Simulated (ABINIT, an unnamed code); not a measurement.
# Ta: heat capacity C_V against temperature, fitted and tested on a withheld row

System: Ta, 1 Ta in the cell, space group Im-3m. Cell as run: a = 2.875, b = 2.875, c = 2.875 Å, angles 109.5, 109.5, 109.5°, 1 atoms.

Method: DFT PBE, scalar-relativistic, plane waves, PseudoDojo norm-conserving pseudopotentials (ABINIT 10.8.3). Settings shared by all rows: cutoff 25 Ha, 12×12×12 k-mesh, nonlocal form Legendre, Gaussian occupations, smearing width 0.01 Ha, 4×4×4 q-mesh, DOS mesh 19×19×19. The electron-phonon coupling of Ta (Im-3m) is intermediate, λ = 0.79 with ω_log = 150 K, which gives an estimated Tc of 5.5 K at μ* = 0.13; the meshes were not tested. The base run prints -0.57 GPa, mostly the error of a finite basis; the relaxation, with a smoothed and higher cutoff, had brought the cell to rest. λ is 0.79 by tetrahedra on the dense mesh and 0.91 by the unnamed code's sums without a broadening; neither is converged in the meshes. These are harmonic frequencies at zero temperature: anharmonic shifts and linewidths and thermal expansion are left out. Spin-orbit coupling is left out, which can matter for the heavy elements here. The cutoff lies under the value recommended for these files.

Harmonic thermodynamic functions per atom, summed over the density of states scaled to three modes an atom; melting is ignored.

Computed values, one withheld:

```tsv
temperature (K)	heat capacity C_V (J/mol-atom/K)
0	0.00
50	11.60
100	20.05
200	23.57
300	?
400	24.59
500	24.72
600	24.78
700	24.83
800	24.85
900	24.87
1000	24.89
```

Fit the rows given and predict the heat capacity C_V at temperature = 300 K.

**Law.** At high temperature the harmonic heat capacity approaches 3R as C_V = 3R (1 − Θ²/20T² + b/T⁴), a parabola in 1/T², with Θ the second-moment Debye temperature. Only rows above 0.85 × 3R are used. In symbols, C_V = c0 + c1 w + c2 w², w = 10⁴/T², with heat capacity C_V in J/mol-atom/K.

**Fit.** Least squares on 8 rows gives c0 = 24.9421, c1 = -5.6732 and c2 = 0.73893.

```tsv
temperature (K)	w	computed	fit	computed − fit
200	0.25	23.57	23.570	0.000
400	0.0625	24.59	24.590	0.000
500	0.04	24.72	24.716	0.004
600	0.027778	24.78	24.785	-0.005
700	0.020408	24.83	24.827	0.003
800	0.015625	24.85	24.854	-0.004
900	0.012346	24.87	24.872	-0.002
1000	0.01	24.89	24.885	0.005
```

The intercept, 24.94, stands against 3R = 24.94 J/(mol K). From the linear term, Θ = √(−20 × 10⁴ c1 / c0) = 213 K.

**Prediction.** At temperature = 300 K, w = 0.11111, so the law predicts 24.321 J/mol-atom/K. The computed value is 24.32 J/mol-atom/K, within one unit of its last digit of the prediction. The row lies between fitted rows, so this is an interpolation. The miss is of the size of the rounding of the printed values.

Wall times in the study that this comes from, which may hold more runs than are used here (ABINIT, PBE, Ta, 1 atom, k-mesh 12×12×12, cutoff 25 Ha), on shared hosts:

| run | q-mesh | hardware | wall time |
| --- | --- | --- | --- |
| single point | – | 4 MPI ranks of Arm Neoverse V1 | 8.1 s |
| phonons by linear response | 4×4×4 | 4 MPI ranks of Arm Neoverse V1 | 22 min |
| phonon density of states | 4×4×4 | 1 thread of Arm Neoverse V1 | 0.62 s |

Each time is that of one step. Some steps read the files of earlier runs, which need not all be listed here.

[Host names and launcher messages were left out of these logs when they were recorded.]

[Logs are printed without paths, hosts, clocks, repeated set-up lines and the standing remarks that a program may print on its own settings, such as how far it seeks lower states.]

[Hosts, paths, dates, database ids (printed as entryN), source tags and the programs' standing remarks are cut or masked in the printed files.]
